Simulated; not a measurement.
# The substitutional impurity Pb_Si in Si3N4 (P6_3/m) at charge −2, part 2 of 2

How does the lattice of Si3N4 (P6_3/m) respond to Pb_Si at charge −2, and which states lie at the filling edge? The model is a cell of 126 host atoms with 1 Si taken out and 1 Pb put in.

Plane-wave PAW DFT, PBEsol; relaxation and single points of a defect supercell at fixed charge in a uniform background.

So far: Set-up; Relaxation, PBEsol.

## (3) Levels and charges at this geometry

Level of this step: plane-wave PAW DFT, PBEsol; single point of a charged defect supercell on the structure relaxed with PBEsol; PAW set soft_1.

Defect states can disperse in a cell of this size, so the energy is taken again at a 2×2×2 shifted mesh, on the relaxed structure. This run also reports how far each state near the gap is spread.

The sampling is now a 2×2×2 shifted mesh.

File qm2.point/input.yaml:

```yaml
crystal:
  checkpoint: "../qm2.relax.run"
  host: checkpoint
total_charge: -2
basis:
  ecutwfc: 420
  xc_grid: 2
hamiltonian:
  xc: pbesol
  pseudopotentials: { kind: paw, paw: { folder: soft_1 }, xc_functional: pbe }
kpoints:
  mp_grid: { grid: [2, 2, 2], shift: [0.5, 0.5, 0.5] }
scf:
  occupations: { method: fermi_dirac, width: 0.01 }
  max_iter: 100
output:
  forces: true
  eigenvalues: true
  charged_corrections:
    epsilon: [4.29, 4.29, 4.37]
    static_epsilon: [8.29, 8.29, 8.25]
    defect_position: [0.352834, 0.473222, 0.583333]
  eigenstates: { localisation: true }
  populations: true
  band_densities: [{ bands: [v1, v1] }, { bands: [c1, c1] }]
  write_density: true
  write_potential: true
  volumetric_format: npy
checkpoint:
  read: "../qm2.relax.run"
  write: "../qm2.point.run"
  compress: false
  write_wavefunctions: false
  write_every: 100000
```

Run with:

```sh
$ dft run input.yaml --threads 4 --pin off --max-ram 15073MiB --backend cpu --events-out ev --progress --plain --runs-dir out
```

Numbers of over 12 decimals in the logs are rounded to 6 here.

The log of the run:

```text
[...]
crystal.checkpoint: the structure is that of <dir>, a `relax` run, at its step 19: its result, under pbesol at a charge of -2 e; 126 atoms read, 0 with a starting moment; crystal.structure_sha256 for this input is
[...]
Crystal: 126 atoms, lattice volume = 1318.628 Å³
Basis set: ecut = 420 eV, 25805 PW (Γ), exchange–correlation on 180×180×120 points (8 copies of the dense FFT grid, shifted against one another)
Bands: 420, of which v1, the nominal top of the filled ones, is band 294 counted from 1 (293 counted from 0)
Symmetry: 1 space group operations
[...]
k-points: 4 of 8 (time reversal used)
[...]
SCF iter   4: F=-72072.994464 eV  HF=-72072.994464 eV  |F-HF|=1.34e-8  |Δ(HF+E_count)|=   4.45e-9  Δρ=1.73e-6  dr2=4.34e-8  ethr=1.70e-11  ⟨swp⟩=15.2  Hψ=12833  notcnv=0
SCF 1 converged in 4 iterations: F = -72072.994464 eV  dr2 = 4.34e-8
[...]
SCF converged after 4 iterations
Free energy (F): -72072.994464 eV
[...]
Internal energy: -72072.994464 eV  (E = F + TS)
E sigma→0 (E₀):  -72072.994464 eV
Fermi energy:    10.824203 eV
[...]
--- Forces (eV/Å), atoms counted from 1 ---
  atom   1  Si    -0.00493393     0.00037094     0.00237265
  atom   2  Si    -0.00233596    -0.00195650    -0.00531429
  [... 41 atoms left out ...]
  atom  44  Pb     0.00832621    -0.00358175    -0.00384455
  [... 7 atoms left out ...]
  atom  52  Si    -0.00145284     0.00161627     0.00102180
  [... 3 atoms left out ...]
  atom  56  Si     0.00321498     0.00160866     0.00000001
  [... 5 atoms left out ...]
  atom  62  N     -0.00822828     0.00617000    -0.00085761
  [... 4 atoms left out ...]
  atom  67  N     -0.00569379     0.00538145     0.00075038
  [... 3 atoms left out ...]
  atom  71  N     -0.00130429     0.01337190     0.00662462
  [... 14 atoms left out ...]
  atom  86  Si     0.00062253    -0.00360568     0.00386237
  [... 4 atoms left out ...]
  atom  91  Si    -0.00124431    -0.00068765     0.00899296
  [... 21 atoms left out ...]
  atom 113  N      0.00035002     0.01411181    -0.00399246
  [... 13 atoms left out ...]
  max |Σ_I F_I| component: 6.49e-5 eV/Å
[...]
F Makov-Payne    = n/a  (the rows are of the electrons' constant alone; dft place-levels tells what screens the charge)
[...]
--- Band table (eV) ---
[...]
[... further k-points left out ...]
--- Löwdin populations: 126 sites ---
  site symbol       q [e]
     0     Si      2.6535
     1     Si      2.6634
  [... 41 atoms left out ...]
    43     Pb     13.2578
  [... 7 atoms left out ...]
    51     Si      2.6988
  [... 3 atoms left out ...]
    55     Si      2.6958
  [... 5 atoms left out ...]
    61      N      5.9339
  [... 4 atoms left out ...]
    66      N      5.8873
  [... 3 atoms left out ...]
    70      N      5.9010
  [... 14 atoms left out ...]
    85     Si      2.6634
  [... 4 atoms left out ...]
    90     Si      2.6863
  [... 21 atoms left out ...]
   112      N      5.9009
  [... 13 atoms left out ...]
  spilling = 0.014074 (of n_electrons = 588.000000)
--- Band densities, each state counted as filled ---
  window                                       electrons  max residual (eV)  cut levels
  bands: [v1, v1]                               2.000000             3.4e-9           0
  bands: [c1, c1]                               2.000000             4.4e-4           0
```

Run time: 2 min. Hardware: 4 threads of Intel Xeon Platinum 8559C (Emerald Rapids), shared host; peak memory 9.1 GiB.

Under PBEsol at a 2×2×2 shifted mesh the largest force component on this structure is 0.02 eV/Å.

States next to the filling edge at the first k-point, on the run's own zero (eigenstates.tsv). The participation number counts the atoms that a state is spread over, of 126; bands count from 0.

```
spin  band  energy (eV)  occupation  participation  largest share on  share
both   288        7.929        2.00           33.3              N106   0.10
both   289        8.071        2.00           30.5              N113   0.10
both   290        8.285        2.00            9.1               N71   0.22
both   291        8.782        2.00            9.4              Pb44   0.23
both   292        8.965        2.00            3.1               N62   0.55
both   293        9.108        2.00            3.0               N62   0.56
both   294       12.533        0.00           14.6              Pb44   0.23
both   295       12.773        0.00           89.8              Si55   0.03
both   296       12.820        0.00           87.2             Si100   0.03
both   297       12.866        0.00          102.0              Pb44   0.04
both   298       12.954        0.00           56.8              Si58   0.04
```

Under PBEsol at the first k-point of a 2×2×2 shifted mesh, the highest filled state is spread over 3 of 126 atoms, and the lowest empty one, 3.43 eV above it, is spread over 15 of 126 atoms.

Valence electrons by atom (Löwdin), nearest atoms first, with the excess over far atoms of the same element, which can also hold differences between inequivalent host sites (the log counts sites from 0):

```
atom  distance from the centre (Å)  electrons  excess
 N62                          1.82      5.934   0.022
N113                          1.91      5.901  -0.011
 N71                          1.91      5.901  -0.011
Pb44                          1.93     13.258       -
 N67                          1.98      5.887  -0.025
Si86                          2.85      2.663   0.010
 Si2                          2.86      2.663   0.010
Si52                          2.94      2.699   0.045
```

Smooth density of the highest filled band in the ab plane at fractional z = 0.583, through the centre, with atoms of Si and Pb and N within 0.45 Å of it.

Values in Å⁻³, 13 rows by 16 columns, each cell a mean:
```
0.00 0.00 0.00 0.00 0.00 0.00 0.00 0.00 0.00 0.00 0.00 0.00 0.00 0.00 0.00 0.00
0.00 0.00 0.00 0.00 0.00 0.00 0.00 0.00 0.00 0.00 0.00 0.00 0.00 0.00 0.00 0.00
0.00 0.00 0.00 0.00 0.00 0.00 0.00 0.00 0.00 0.00 0.00 0.00 0.00 0.00 0.00 0.00
0.00 0.00 0.00 0.00 0.00 0.00 0.00 0.00 0.00 0.00 0.00 0.00 0.00 0.00 0.00 0.00
0.00 0.00 0.00 0.00 0.00 0.00 0.00 0.00 0.00 0.00 0.00 0.00 0.00 0.00 0.00 0.00
0.00 0.00 0.00 0.00 0.00 0.00 0.00 0.00 0.00 0.00 0.00 0.00 0.00 0.00 0.00 0.00
0.00 0.00 0.00 0.00 0.00 0.00 0.00 0.00 0.00 0.00 0.00 0.00 0.00 0.00 0.00 0.00
0.00 0.00 0.00 0.00 0.00 0.01 0.01 0.00 0.00 0.00 0.00 0.00 0.00 0.00 0.00 0.00
0.00 0.00 0.00 0.00 0.02 0.20 0.02 0.00 0.00 0.00 0.00 0.00 0.00 0.00 0.00 0.00
0.00 0.00 0.00 0.00 0.02 0.03 0.00 0.00 0.00 0.00 0.00 0.00 0.00 0.00 0.00 0.00
0.00 0.00 0.00 0.00 0.00 0.00 0.00 0.00 0.00 0.00 0.00 0.00 0.00 0.00 0.00 0.00
0.00 0.00 0.00 0.00 0.00 0.00 0.00 0.00 0.00 0.00 0.00 0.00 0.00 0.00 0.00 0.00
0.00 0.00 0.00 0.00 0.00 0.00 0.00 0.00 0.00 0.00 0.00 0.00 0.00 0.00 0.00 0.00
```
Columns run along a (13.2 Å), rows up along b (13.2 Å). Atoms in or near the plane, at fractional coordinates: Si at (0.02, 0.81), Pb at (0.34, 0.61), Si at (0.68, 0.14), Si at (0.20, 0.22), Si at (0.53, 0.88), Si at (0.86, 0.54), Si at (0.12, 0.64), Si at (0.45, 0.31), Si at (0.79, 0.98), N at (0.00, 0.66), N at (0.33, 0.33), N at (0.67, 0.00), N at (0.19, 0.43), N at (0.54, 0.12) and more.

Smooth density of the lowest empty band in the ab plane at fractional z = 0.583, through the centre, with atoms of Si and Pb and N within 0.45 Å of it.

Ten steps, logarithmic in the rise over the least value, from '0' (-0.25 × 1e-2 Å⁻³) to '9' (4.69 × 1e-2 Å⁻³), each cell a mean:
```
3333334444333344433333344444444433333
3333334443344444433333333444433333333
3333333333344444333333333343333333333
4433333334433433344443333333444334433
4444333444443333444443443344444344444
4443333444444444444444443444443333344
4433344444444444444444333344333333333
4443444444444413443334433333333333334
4444444444469950433444433344443333334
4333344444489813334444334444443333334
3333333444222233333433344444334444443
3333333444444433333333444433344444433
3333334444443333333344443333444444433
3334446644333333333444443333433444433
3334445443333333344433333333334444333
3333443333334433344443333333333443333
3333333333344433344433333333333444333
3333333333333333333333333333333443333
3333333333333333333333333443333333333
3333333433333344444344334443333333333
3333333333333444444444444443333334443
3333333343333444444444444433333344433
3333334433333444333333443443333333333
3333333344333333333333344443343333333
```
Columns run along a (13.2 Å), rows up along b (13.2 Å). Atoms in or near the plane, at fractional coordinates: Si at (0.02, 0.81), Pb at (0.34, 0.61), Si at (0.68, 0.14), Si at (0.20, 0.22), Si at (0.53, 0.88), Si at (0.86, 0.54), Si at (0.12, 0.64), Si at (0.45, 0.31), Si at (0.79, 0.98), N at (0.00, 0.66), N at (0.33, 0.33), N at (0.67, 0.00), N at (0.19, 0.43), N at (0.54, 0.12) and more.

Electrostatic potential energy in the ab plane at fractional z = 0.583, through the centre, with atoms of Si and Pb and N within 0.45 Å of it. With pseudopotentials it is smooth inside the atoms' cores, unlike the true potential.

Ten even steps from '0' (-37 eV) to '9' (14 eV), each cell a mean:
```
9999999999999999999887621252462489999
9999999999999999987422577862235899999
8767899999988899862452689887788999999
3224799987678999742335899999999975576
5525899720179999865542379999988500252
2368998301699999888400389999987313652
4578766668999888898435899999999888876
0154322689975324789889999999999999861
1533633788621112789999999999999887730
8732247887212116899999999999997432467
8877889986212479999999998899873452589
9999999888778999999998678999851334799
9999985237999999999951048999865544699
9999840038999999999610379999987200599
9999853699998789765667999999996215899
9999999999941145332589999999998788999
9999999877510342643799999999999889999
9999985323667852357999999999999999999
8999843643799887889999999866789999999
8998732347999999999876775222689998668
9999866556999999987301543633799961038
9999984004999999884014632347899710279
9999972137999999997788865458876556899
9999987789999999999999850026332279999
```
Columns run along a (13.2 Å; values clipped at the 3rd and 97th percentile), rows up along b (13.2 Å). Atoms in or near the plane, at fractional coordinates: Si at (0.02, 0.81), Pb at (0.34, 0.61), Si at (0.68, 0.14), Si at (0.20, 0.22), Si at (0.53, 0.88), Si at (0.86, 0.54), Si at (0.12, 0.64), Si at (0.45, 0.31), Si at (0.79, 0.98), N at (0.00, 0.66), N at (0.33, 0.33), N at (0.67, 0.00), N at (0.19, 0.43), N at (0.54, 0.12) and more.

From the caveats of place-levels on the PBEsol run of this state at a 2×2×2 shifted mesh, each cut to its opening words:

- charge −2: it parts from the run at its places by a charge that spreads by about 2.7 Å along one vector (2 Å or more is wide), by its potential at epsilon [4.29, 4.29, [...]
- charge −2: the far atoms show a dipole or second moment of the defect's charge, for which the correction takes or leaves out 0.054 eV: further moments aren't read, and [...]

## (4) Results

```yaml
charge: −2
total_moment: none, the run has no spin polarisation
energy_gained_in_the_first_finished_relaxation_of_this_state_as_set_up: 16.98 eV, from the randomly displaced start
largest_displacement_from_the_ideal_sites: 1.93 Å
neighbours_of_pb44: N 2.24, N 2.29, N 2.29, N 2.61, Si 2.93, Si 2.93, Si 2.95, Si 2.95 Å
move_of_pb44_off_its_site: 1.93 Å
highest_filled_state_at_the_first_k_point: spread over 3 of 126 atoms
lowest_empty_state_at_the_first_k_point: 3.43 eV above it, spread over 15 of 126 atoms
```

In words: At charge −2 the cell relaxes by 16.98 eV from its start (a figure that depends in part on that start) in its first finished relaxation; after the last one (PBEsol) atoms stand up to 1.93 Å from the ideal sites; at the first k-point the highest filled state is spread over 3 of 126 atoms and the lowest empty one lies 3.43 eV above it. place-levels (PBEsol) holds charge −2 at 0 μB, and puts (−1/−2) at 1.17 eV (no change of the lowest state) above the valence top, with a gap of 4.19 eV. The energy fell by 16.977 eV from the randomly displaced start; against the sites as typed, Pb44 ends farthest off, by 1.93 Å, once the mean shift is taken out. Pb44 ends 1.93 Å from where it was put, so the defect's name tells the start alone. Against a neutral run at the same places, place-levels reads the difference in charge as wide (2.71 Å where it is widest against the cell, wide from 1.98 Å); the carrier so read can be that of either run. Keep in mind: the images are only 8.7 Å apart; PBEsol makes the gap too small and tends to spread out bound carriers; spin–orbit coupling, which can matter with heavy atoms, is left out.

[Logs are printed without paths, hosts, clocks, repeated set-up lines and the standing remarks that a program may print on its own settings, such as how far it seeks lower states.]

[Hosts, paths, dates, database ids (printed as entryN), source tags and the programs' standing remarks are cut or masked in the printed files.]

[A defect's name tells the site on which it was built; relaxed atoms can leave that site.]

[For some hosts the program warned that the k-mesh of the response run may be too coarse for force constants and the static dielectric constant; such warnings are not shown here.]
